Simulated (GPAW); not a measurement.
# Second-order optical response of MgTe

How strongly does MgTe double the frequency of light?

Calculated with GPAW 26.7.0; DFT, PBE, plane-wave PAW (GPAW data sets), scalar-relativistic, independent-particle second-harmonic generation.

## Step 1: The structure

The structure is cubic, space group F-43m (No. 216). The conventional cell has a = 6.464 Å, b = 6.464 Å, c = 6.464 Å, α = 90.00°, β = 90.00°, γ = 90.00°. Te has 4 Mg at 2.80 Å nearest. Mg has 4 Te at 2.80 Å nearest. Farther neighbours and most contacts between anions are not listed.

## Step 2: Ground state

The self-consistent density comes first; it also tells whether there is a gap, which decides the occupations and the need for a Drude term.

This step: DFT, PBE, plane-wave PAW (GPAW data sets), scalar-relativistic, ground state (GPAW 26.7.0).

Contents of gs.py:

```python
from ase import Atoms
from ase.dft.bandgap import bandgap
from gpaw import GPAW, PW, FermiDirac

atoms = Atoms(['Te', 'Mg'],
              cell=[[0.000000000000, 3.231998823900, 3.231998823900],
                    [3.231998823900, 0.000000000000, 3.231998823900],
                    [3.231998823900, 3.231998823900, 0.000000000000]],
              scaled_positions=[[0.250000000000, 0.250000000000, 0.250000000000],
                                [0.000000000000, 0.000000000000, 0.000000000000]],
              pbc=[True, True, True])
atoms.calc = GPAW(mode=PW(500), xc='PBE', kpts={'size': (6, 6, 6), 'gamma': True},
                  occupations=FermiDirac(0.05), maxiter=150, txt='gs.txt')
print('energy (eV)', atoms.get_potential_energy())
print('Fermi level (eV)', atoms.calc.get_fermi_level())
print('valence electrons', atoms.calc.get_number_of_electrons())
print('gap (eV)', bandgap(atoms.calc, output=None)[0])
print('direct gap (eV)', bandgap(atoms.calc, direct=True, output=None)[0])
atoms.calc.write('gs.gpw')
```

The run is started by

```bash
$ OMP_NUM_THREADS=1 python gs.py
```

Numbers of over 12 decimals in the logs are rounded to 6 here.

Output:

```text
__  _  _
 | _ |_)|_||  |
 |__||  | ||/\| - 26.7.0

Versions:
  Python: 3.12.14
  ASE:    3.29.0
  Numpy:  2.5.5
  Scipy:  1.18.1
  Libxc:  7.0.0

Input parameters:
  mode=PW(ecut=500.0),
  kpts=MonkhorstPack(size=(6, 6, 6), gamma=True),
  maxiter=150,
  occupations=Occupations(name='fermi-dirac', width=0.05, fixmagmom=False),
  xc=XC(name='PBE')

Diagonalizing LCAO Hamiltonian
Converting LCAO to pw mode

            Te
[...]
|          1 |       -39.906 |     2.000 |
|          2 |       -39.906 |     2.000 |
[...]
|         10 |         7.540 |     0.000 |
|         11 |         7.540 |     0.000 |

Gap: 2.432 eV
Transition (v -> c):
  (s=0, k=0, n=7, [0.00, 0.00, 0.00]) -> (s=0, k=0, n=8, [0.00, 0.00, 0.00])
No difference between direct/indirect transitions

--- standard output ---
energy (eV) -6.573533
Fermi level (eV) 3.045034
valence electrons 16.0
gap (eV) 2.431784
direct gap (eV) 2.431784
[key lines of the parts left out:]
Converged in 9 steps
Free energy:      -6.573533
dipole moment: (-13.662846, -13.662846, -13.662846)  # |e|*Ang
```

The job ended after 5.6 s (1 thread of Arm Neoverse V2, shared host; peak memory 0.14 GiB).

This step gave:

* energy: -6.574 eV
* Fermi energy: 3.045 eV
* gap on the k-mesh: 2.432 eV
* direct gap on the mesh: 2.432 eV
* electrons: 16

There is a gap, 2.43 eV on this mesh (points off the mesh can give less).

## Step 3: Momentum matrix elements

Second-order sums need momentum matrix elements between all pairs of bands on a mesh that isn't folded by the point group.

This step: DFT, PBE, plane-wave PAW (GPAW data sets), scalar-relativistic, bands at fixed density, momentum matrix elements (GPAW 26.7.0).

Contents of nlo.py:

```python
from ase.dft.bandgap import bandgap
from gpaw import GPAW, FermiDirac
from gpaw.nlopt.matrixel import make_nlodata

calc = GPAW('gs.gpw').fixed_density(kpts={'size': (8, 8, 8), 'gamma': False}, nbands=26, convergence={'bands': 20},
                                    occupations=FermiDirac(0.001), symmetry={'point_group': False, 'time_reversal': True}, txt='nlo.txt')
print('gap (eV)', bandgap(calc, output=None)[0])
print('direct gap (eV)', bandgap(calc, direct=True, output=None)[0])
print('top band over the Fermi level (eV)', min(calc.get_eigenvalues(kpt=k)[19] for k in range(len(calc.get_ibz_k_points()))) - calc.get_fermi_level())
calc.write('nlo.gpw', mode='all')
make_nlodata('nlo.gpw', ni=0, nf=20).write('mml.npz')
```

The run is started by

```bash
$ OMP_NUM_THREADS=1 python nlo.py
```

Output:

```text
Diagonalizing LCAO Hamiltonian
Converting LCAO to pw mode
convergence criteria:
- Maximum integral of absolute [eigenst]ate change: 4e-08 eV^2 / valence electron
maximum number of iterations: 150

SCF iterations
|iter     |      energy | eigst |  dens |
|iter:   1||             | +2.39 |       |
|iter:   2||             | +1.48 |       |
|iter:   3||             | +0.26 |       |
[...]
|iter:   8||             | -6.72 |       |
|iter:   9||             | -7.37 |       |
|iter:  10||             | -8.21c|       |
SCF steps: 10
  __  _  _
 | _ |_)|_||  |
[...]
Versions:
  Python: 3.12.14
  ASE:    3.29.0
  Numpy:  2.5.5
  Scipy:  1.18.1
  Libxc:  7.0.0

Input parameters:
  mode=PW(ecut=500.0),
  convergence={'bands': 20},
  gpts=array([24, 24, 24]),
  kpts=MonkhorstPack(size=(8, 8, 8), gamma=False),
  maxiter=150,
  nbands=26,
  occupations=Occupations(name='fermi-dirac', width=0.001, fixmagmom=False),
  parallel={},
  symmetry=Symmetry(point_group=False),
  xc=XC(name='PBE')

--- standard output ---
gap (eV) 2.668058
direct gap (eV) 2.668058
top band over the Fermi level (eV) 13.316496
At least 0.01 GB of memory is required on master.
Calculating momentum matrix elements for spin channel 0.
7.179749s |----------------------------------------| Time: 3.257s
```

It took 2.4 min on 1 thread; peak memory 0.45 GiB.

Numbers from this step:

- direct gap on the mesh: 2.668 eV

## Step 4: Second-harmonic generation

The second-order response, which needs sums over three bands.

This step: DFT, PBE, plane-wave PAW (GPAW data sets), scalar-relativistic, independent-particle second-harmonic generation (GPAW 26.7.0).

Contents of shg.py:

```python
import numpy as np
from gpaw.mpi import world
from gpaw.nlopt.basic import NLOData
from gpaw.nlopt.shg import get_shg

nlodata = NLOData.load('mml.npz', comm=world)
w = np.linspace(0.05, 6, 121)
for pol in ['xyz']:
    x = get_shg(nlodata, freqs=w, eta=0.05, pol=pol, eshift=0, gauge='lg', out_name=f'shg_{pol}.npy')
    np.savetxt(f'shg_{pol}.txt', np.c_[w, x[1].real * 1e12, x[1].imag * 1e12], fmt='%.5g', header='eV, Re and Im chi(2) in pm/V')
```

The run is started by

```bash
$ OMP_NUM_THREADS=1 python shg.py
```

Output:

```text

--- standard output ---
Calculating SHG spectrum (in 1 cores).
Calculation in the lg gauge for element xyz.
At least 28.12 MB of memory is required.
18.084045s |----------------------------------------| Time: 9.015s
```

Wall time 9.7 s (1 thread); peak memory 0.1 GiB.

Numbers from this step:

```
largest chi(2) component at low energy : 34.73 pm/V
largest chi(2) at a resonance          : 464.7 pm/V
```

Table of |χ(2)(−2ω;ω,ω)|, xyz by pump photon energy:

pump photon energy (eV), |χ(2)(−2ω;ω,ω)|, xyz (pm/V) and a bar:
```
     0.25         36 ##
     0.50         38 ##
     0.75         44 ##
     1.00         54 ###
     1.25         79 ######
     1.50        101 #######
     1.75        132 ##########
     2.00        234 ###################
     2.25        332 ############################
     2.50        355 ##############################
     2.75        352 ##############################
     3.00        292 ########################
     3.25        176 ##############
     3.50        121 #########
     3.75        214 ##################
     4.00         63 ####
     4.25         58 ####
     4.50         76 #####
     4.75         24 #
     5.00         26 #
     5.25         18 
     5.50         29 #
     5.75         17 
     6.00         24 #
```

## Step 5: Results

```yaml
largest_chi_2_component_at_low_energy_second_harmonic_generation_xyz: 34.7 pm/V
```

In words: The largest component at low energy is 34.7 pm/V; the highest resonance of the components run reaches 465 pm/V on the program's fine grid, a height that hangs on mesh and broadening. Heights and fine structure depend on the k-mesh and the broadening typed. These are independent-particle sums without local fields or excitons, and a gap that is too small makes χ(2) too large. Spin-orbit coupling is left out although heavy atoms are present. Second-order sums converge slowly in k, and this mesh is coarse, so single components can be off by a large factor. Besides steps told in other documents, this task had 1 run with a known fault of program or setting; those not told in a step above aren't shown.

[Machine, clock and banner lines and Python warnings are left out of the logs.]

[Logs are printed without paths, hosts, clocks, repeated set-up lines and the standing remarks that a program may print on its own settings, such as how far it seeks lower states.]

[Hosts, paths, dates, database ids (printed as entryN), source tags and the programs' standing remarks are cut or masked in the printed files.]
